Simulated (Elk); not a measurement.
## Does BaFeO3 carry moments in Elk?

Wanted: the moments of BaFeO3 and the energy gained by spin polarisation.

Program: Elk 11.2.3 (patched build). Level of theory: PBE with U = 5.40 eV, J = 0.90 eV on Fe d; all-electron APW+lo, Dirac cores, scalar-relativistic bands. Results are calculated unless marked as measured.

The database entry behind the starting cell differs from later determinations by our own check (an axis about 1.3 % long against later determinations), so it need not match the best structure at ambient conditions.

### 1. Set-up

The structure is cubic, space group Pm-3m (No. 221). Conventional cell: a = 4.020 Å, b = 4.020 Å, c = 4.020 Å, α = 90.00°, β = 90.00°, γ = 90.00°. Nearest to Ba lie 12 O at 2.84 Å. Nearest to Fe lie 6 O at 2.01 Å. Nearest to O lie 2 Fe at 2.01 Å and 4 Ba at 2.84 Å. Farther neighbours and most contacts between anions are not listed.

### 2. Order 1, typed as ferro +

The parallel start comes first: it fits the smallest cell, keeps the most symmetry and shows whether parallel moments form. A Hubbard term is added for the open shell, at a value in common use.

The last three numbers of an atom's line are a seed field in its sphere. It points against the wanted moment and shrinks by the factor reducebf each loop.

Input file elk.in:

```
tasks
  0
  33
  73

xctype
  20

reducebf
  0.6

epsengy
  1e-05

maxscl
  100

rgkmax
  7.0

nempty
  12

swidth
  0.003

lmaxi
  3

spinpol
  .true.

sppath
  './'

avec
  7.59669902100 0.00000000000 0.00000000000
  0.00000000000 7.59669902100 0.00000000000
  0.00000000000 0.00000000000 7.59669902100

atoms
  3
  'Ba.in'
  1
  0.0000000000 0.0000000000 0.0000000000   0.000000 0.000000 0.000000
  'Fe.in'
  1
  0.5000000000 0.5000000000 0.5000000000   0.000000 0.000000 -0.300000
  'O.in'
  3
  0.5000000000 0.5000000000 0.0000000000   0.000000 0.000000 0.000000
  0.0000000000 0.5000000000 0.5000000000   0.000000 0.000000 0.000000
  0.5000000000 0.0000000000 0.5000000000   0.000000 0.000000 0.000000

ngridk
  6 6 6

dft+u
  1 1
  2 2 0.198446 0.033074

plot3d
  0 0 0
  1 0 0
  0 1 0
  0 0 1
  21 21 21
```

Launch:

```bash
> OMP_NUM_THREADS=4 elk
```

Numbers of over 12 decimals in the logs are rounded to 6 here.

The program printed:

```text
Warning(gndstate): forces or DFT+U at lmaxo under 8 : 6
  [figures from our tests cut]: type lmaxo 8 and lmaxapw 10

--- INFO.OUT ---
┌─────────────────────────┐
│ Elk code version 11.2.3 │
└─────────────────────────┘

All units are atomic (Hartree, Bohr, etc.)

┌─────────────────────────────────────────────────┐
│ Ground-state run starting from atomic densities │
└─────────────────────────────────────────────────┘

Lattice vectors :
   7.596699021       0.000000000       0.000000000
   0.000000000       7.596699021       0.000000000
   0.000000000       0.000000000       7.596699021

Reciprocal lattice vectors :
  0.8270941484       0.000000000       0.000000000
   0.000000000      0.8270941484       0.000000000
   0.000000000       0.000000000      0.8270941484

Unit cell volume      :    438.4042548
Brillouin zone volume :   0.5658024774

Muffin-tin inner radius fraction :   0.1000000000E-01

Nuclei treated as point charges

Species : 1 (Ba)
 parameters loaded from : Ba.in
 name : barium
 nuclear charge    :   -56.00000000
 electronic charge :    56.00000000
 atomic mass :    250331.8071
 muffin-tin radius :    2.800000000
 number of radial points in muffin-tin :   1393
 inner part over the whole radius :   0.9950032293E-02
 number on inner part of muffin-tin    :    996
 approximate nuclear radius :   0.9171481901E-04
 number of mesh points to nuclear radius :    504
 atomic positions (lattice), magnetic fields (Cartesian) :
  1 :   0.00000000  0.00000000  0.00000000    0.00000000  0.00000000  0.00000000

Species : 2 (Fe)
 parameters loaded from : Fe.in
 name : iron
 nuclear charge    :   -26.00000000
 electronic charge :    26.00000000
 atomic mass :    101799.2075
 muffin-tin radius :    2.141914006
 number of radial points in muffin-tin :    993
 inner part over the whole radius :   0.9919286542E-02
 number on inner part of muffin-tin    :    698
 approximate nuclear radius :   0.7160107270E-04
 number of mesh points to nuclear radius :    334
 atomic positions (lattice), magnetic fields (Cartesian) :
  1 :   0.50000000  0.50000000  0.50000000    0.00000000  0.00000000 -0.30000000

Species : 3 (O)
 parameters loaded from : O.in
 name : oxygen
 nuclear charge    :   -8.000000000
 electronic charge :    8.000000000
 atomic mass :    29165.12205
 muffin-tin radius :    1.606435505
 number of radial points in muffin-tin :    593
 inner part over the whole radius :   0.9821042156E-02
 number on inner part of muffin-tin    :    406
 approximate nuclear radius :   0.5115538663E-04
 number of mesh points to nuclear radius :    174
 atomic positions (lattice), magnetic fields (Cartesian) :
  1 :   0.50000000  0.50000000  0.00000000    0.00000000  0.00000000  0.00000000
  2 :   0.00000000  0.50000000  0.50000000    0.00000000  0.00000000  0.00000000
  3 :   0.50000000  0.00000000  0.50000000    0.00000000  0.00000000  0.00000000

Total number of atoms per unit cell :    5
Total muffin-tin volume :    185.2095994
 ratio of muffin-tin to unit cell volume :   0.4224630518

Spin treatment :
 spin-polarised
 global magnetic field (Cartesian) :    0.000000000       0.000000000       0.000000000
 collinear magnetisation in z-direction

Number of Bravais lattice symmetries :   48
Number of crystal symmetries         :   48
Crystal has inversion symmetry
Real symmetric eigensolver will be used

k-point grid :      6     6     6
k-point offset :    0.000000000       0.000000000       0.000000000
k-point set is reduced with full crystal symmetry group
Total number of k-points :       20

Muffin-tin radius times maximum |G+k| :    7.000000000
 using average radius
Maximum |G+k| for APW functions       :    3.585617181
Maximum (1/2)|G+k|²                   :    6.428325284
Maximum |G| for potential and density :    12.00000000
Constant for pseudocharge density :    8
 order of it for each species :   15  15  15
 order of it for pair densities of each species (exact exchange by exxq0 0: 15) :   15  12   5
Radial integration step length :    1

G-vector grid sizes :     30    30    30
Number of G-vectors :    12893

Maximum angular momentum used for
 APW functions            :    8
 outer part of muffin-tin :    6
 inner part of muffin-tin :    3

Total nuclear charge    :   -106.0000000
Total core charge       :    52.00000000
Total valence charge    :    54.00000000
Total excess charge     :    0.000000000
Total electronic charge :    106.0000000

Effective Wigner radius, rₛ :   0.9957724243

Number of empty states         :     60
Total number of valence states :    176
Total number of core states    :     52

Third-order local-orbitals added for an l without core states : T
Total number of local-orbitals :     65

Exchange-correlation functional :     20     0     0
 Perdew-Burke-Ernzerhof, Phys. Rev. Lett. 77, 3865 (1996)
 gradient requirement :    1
 generalised gradient approximation (GGA)

DFT+U calculation
 fully localised limit (FLL)
 see Phys. Rev. B 52, R5467 (1995)
 species : 2 (Fe), l = 2, U =   0.19844600, J =   0.03307400

Smearing type :    3
 Fermi-Dirac
Smearing width :   0.3000000000E-02
Effective electronic temperature (K) :    947.3250744

Mixing type :    3
 Broyden mixing, J. Phys. A: Math. Gen. 17, L317 (1984)

Kohn-Sham potential initialised from atomic data

┌──────────────────────────────┐
│ Self-consistent loop started │
└──────────────────────────────┘

┌─────────────────┐
│ Loop number : 1 │
└─────────────────┘

Energies :
 Fermi                       :     0.142541
 sum of occupied eigenvalues :     -5867.5843050207
 electron kinetic            :      10197.286118541
 core electron kinetic       :      9748.5345756472
 Coulomb                     :     -19556.095677615
 Coulomb potential           :     -15703.211872753
 nuclear-nuclear             :     -1027.0915150280
 electron-nuclear            :     -21375.637081662
 Hartree                     :      2846.6329190748
 Madelung                    :     -11704.489741239
 xc potential                :     -361.47023246570
 xc effective B-field        :    -0.284030
 external B-field            :      0.000000
 exchange                    :     -274.71640771727
 correlation                 :     -5.050162
 DFT+U                       :     0.277130
 electron entropic           :    -0.71378597803610E-03
 total energy                :     -9638.2997127346
 (external B-field energy excluded from total)

Density of states at Fermi energy :    22.56501933
 (states/Hartree/unit cell)

Estimated indirect band gap :   0.7183082882E-02
 from k-point 16 to k-point 4
Estimated direct band gap   :   0.1134666373E-01
 at k-point 3

Charges :
 core                        :    52.00000000
[...]
atom 3                    :   0.5172850947E-01
 total in muffin-tins        :    3.759754330
 total moment                :    3.978252022

┌─────────────────┐
│ Loop number : 2 │
└─────────────────┘

Energies :
 Fermi                       :     0.130072
 sum of occupied eigenvalues :     -5867.7947275888
 electron kinetic            :      10194.293406836
 core electron kinetic       :      9746.5305601924
 Coulomb                     :     -19556.549857398
 Coulomb potential           :     -15703.086563431
 nuclear-nuclear             :     -1027.0915150280
 electron-nuclear            :     -21376.665303598
 Hartree                     :      2847.2069612286
 Madelung                    :     -11705.006575682
 xc potential                :     -358.70079015412
 xc effective B-field        :    -0.312391
 external B-field            :      0.000000
 exchange                    :     -274.77612906390
 correlation                 :     -5.048398
 DFT+U                       :     0.286223
 electron entropic           :    -0.53766637971906E-03
 total energy                :     -9641.7952921685
 (external B-field energy excluded from total)

Density of states at Fermi energy :    17.10178446
 (states/Hartree/unit cell)

Estimated indirect band gap :   0.7443886726E-02
 from k-point 16 to k-point 4
Estimated direct band gap   :   0.2983802393E-01
 at k-point 12

Charges :
 core                        :    52.00000000
 valence                     :    54.00000000
 interstitial                :    6.598052409
 muffin-tins (core leakage)
  species : 1 (Ba)
   atom 1                    :    53.61884538     (  0.5188756241E-05)
  species : 2 (Fe)
   atom 1                    :    22.86449842     ( -0.2192825228E-06)
  species : 3 (O)
   atom 1                    :    7.639534599     ( -0.1718989528E-06)
   atom 2                    :    7.639534599     ( -0.1718989528E-06)
   atom 3                    :    7.639534599     ( -0.1718989528E-06)
 total in muffin-tins        :    99.40194759
 total calculated charge     :    105.9995483
 total charge                :    106.0000000
 error                       :   0.4517259141E-03

Moments :
 interstitial                :   0.1844187168
 muffin-tins
  species : 1 (Ba)
   atom 1                    :   0.3793249278E-02
  species : 2 (Fe)
   atom 1                    :    3.770678941
  species : 3 (O)
   atom 1                    :   0.1368201990E-01
   atom 2                    :   0.1368201990E-01
   atom 3                    :   0.1368201990E-01
 total in muffin-tins        :    3.815518250
 total moment                :    3.999936966

RMS change in Kohn-Sham potential (target) :    2.709139190     (  0.1000000000E-05)
Absolute change in total energy (target)   :    3.495579434     (  0.1000000000E-04)

[... loops 3 to 24 left out ...]

┌──────────────────┐
│ Loop number : 25 │
└──────────────────┘

Energies :
 Fermi                       :     0.235820
 sum of occupied eigenvalues :     -5854.0020231960
 electron kinetic            :      10203.368380362
 core electron kinetic       :      9748.0222159466
 Coulomb                     :     -19561.735310605
 Coulomb potential           :     -15692.683661455
 nuclear-nuclear             :     -1027.0915150280
 electron-nuclear            :     -21397.085539051
 Hartree                     :      2862.4417434739
 Madelung                    :     -11715.393479878
 xc potential                :     -364.35935523198
 xc effective B-field        :    -0.327388
 external B-field            :      0.000000
 exchange                    :     -274.88694087989
 correlation                 :     -5.072197
 DFT+U                       :     0.371443
 electron entropic           :    -0.17099704133953E-02
 total energy                :     -9637.9563351368
 (external B-field energy excluded from total)

Density of states at Fermi energy :    57.19673217
 (states/Hartree/unit cell)

Estimated indirect band gap :   0.2305466943E-02
 from k-point 7 to k-point 6
Estimated direct band gap   :   0.8558120552E-02
 at k-point 10

Charges :
 core                        :    52.00000000
 valence                     :    54.00000000
 interstitial                :    6.833621458
 muffin-tins (core leakage)
  species : 1 (Ba)
   atom 1                    :    53.77081773     (  0.5081745847E-05)
  species : 2 (Fe)
   atom 1                    :    24.05470573     ( -0.2192836153E-06)
  species : 3 (O)
   atom 1                    :    7.113618358     ( -0.1693327709E-06)
   atom 2                    :    7.113618358     ( -0.1693327709E-06)
   atom 3                    :    7.113618358     ( -0.1693327709E-06)
 total in muffin-tins        :    99.16637854
 total calculated charge     :    105.9997032
 total charge                :    106.0000000
 error                       :   0.2968055643E-03

Moments :
 interstitial                :   0.1188730257
 muffin-tins
  species : 1 (Ba)
   atom 1                    :   0.6895961196E-02
  species : 2 (Fe)
   atom 1                    :    3.904007520
  species : 3 (O)
   atom 1                    :   0.6547204624E-01
   atom 2                    :   0.6547204624E-01
   atom 3                    :   0.6547204624E-01
 total in muffin-tins        :    4.107319620
 total moment                :    4.226192645

RMS change in Kohn-Sham potential (target) :   0.4035812069E-06 (  0.1000000000E-05)
Absolute change in total energy (target)   :   0.6382122592E-05 (  0.1000000000E-04)

Convergence targets achieved

┌──────────────────┐
│ Loop number : 26 │
└──────────────────┘

Energies :
 Fermi                       :     0.235820
 sum of occupied eigenvalues :     -5854.0020163738
 electron kinetic            :      10203.368373783
 core electron kinetic       :      9748.0222180694
 Coulomb                     :     -19561.735299191
 Coulomb potential           :     -15692.683670154
 nuclear-nuclear             :     -1027.0915150280
 electron-nuclear            :     -21397.085507448
 Hartree                     :      2862.4417232848
 Madelung                    :     -11715.393464114
 xc potential                :     -364.35933258651
 xc effective B-field        :    -0.327389
 external B-field            :      0.000000
 exchange                    :     -274.88694015104
 correlation                 :     -5.072197
 DFT+U                       :     0.371443
 electron entropic           :    -0.17099678211076E-02
 total energy                :     -9637.9563296217
 (external B-field energy excluded from total)

Density of states at Fermi energy :    57.19668471
 (states/Hartree/unit cell)

Estimated indirect band gap :   0.2305376114E-02
 from k-point 7 to k-point 6
Estimated direct band gap   :   0.8558504841E-02
 at k-point 10

Charges :
 core                        :    52.00000000
 valence                     :    54.00000000
 interstitial                :    6.833621584
 muffin-tins (core leakage)
  species : 1 (Ba)
   atom 1                    :    53.77081778     (  0.5081744348E-05)
  species : 2 (Fe)
   atom 1                    :    24.05470444     ( -0.2192832405E-06)
  species : 3 (O)
   atom 1                    :    7.113618730     ( -0.1693336218E-06)
   atom 2                    :    7.113618730     ( -0.1693336218E-06)
   atom 3                    :    7.113618730     ( -0.1693336218E-06)
 total in muffin-tins        :    99.16637842
 total calculated charge     :    105.9997032
 total charge                :    106.0000000
 error                       :   0.2968056147E-03

Moments :
 interstitial                :   0.1188724225
 muffin-tins
  species : 1 (Ba)
   atom 1                    :   0.6895702397E-02
  species : 2 (Fe)
   atom 1                    :    3.904007824
  species : 3 (O)
   atom 1                    :   0.6547408771E-01
   atom 2                    :   0.6547408771E-01
   atom 3                    :   0.6547408771E-01
 total in muffin-tins        :    4.107325790
 total moment                :    4.226198212

┌──────────────────────────────┐
│ Self-consistent loop stopped │
└──────────────────────────────┘

Warning : forces or DFT+U at lmaxo under 8 : 6

Wrote STATE.OUT
```

Run time: 3 min. Hardware: 4 threads of Arm Neoverse V2, shared host; peak memory 0.51 GiB.

Spin moment in the muffin-tin sphere by atom:

| atom | spin moment in the muffin-tin sphere (μB) |
| --- | --- |
| Ba1 | 0.01 |
| Fe2 | 3.90 |
| O3 | 0.07 |
| O4 | 0.07 |
| O5 | 0.07 |

This step gave:

```
density of states at the Fermi level : 2.102 states/eV/cell
moment between the spheres           : 0.1189 μB
magnetization                        : 4.226 μB
final state                          : ferromagnetic
```

After 26 cycles the largest moment stands at 3.90 μB.

[end of part 1 of 3]

[Logs and program files are shortened in this print: banners, set-up blocks, solver, clock and traceback lines can be left out without a mark of their own.]

[Logs are printed without paths, hosts, clocks, repeated set-up lines and the standing remarks that a program may print on its own settings, such as how far it seeks lower states.]

[Hosts, paths, dates, database ids (printed as entryN), source tags and the programs' standing remarks are cut or masked in the printed files.]

[Where a cell is said to come from a database of computed structures, the database is the Materials Project.]
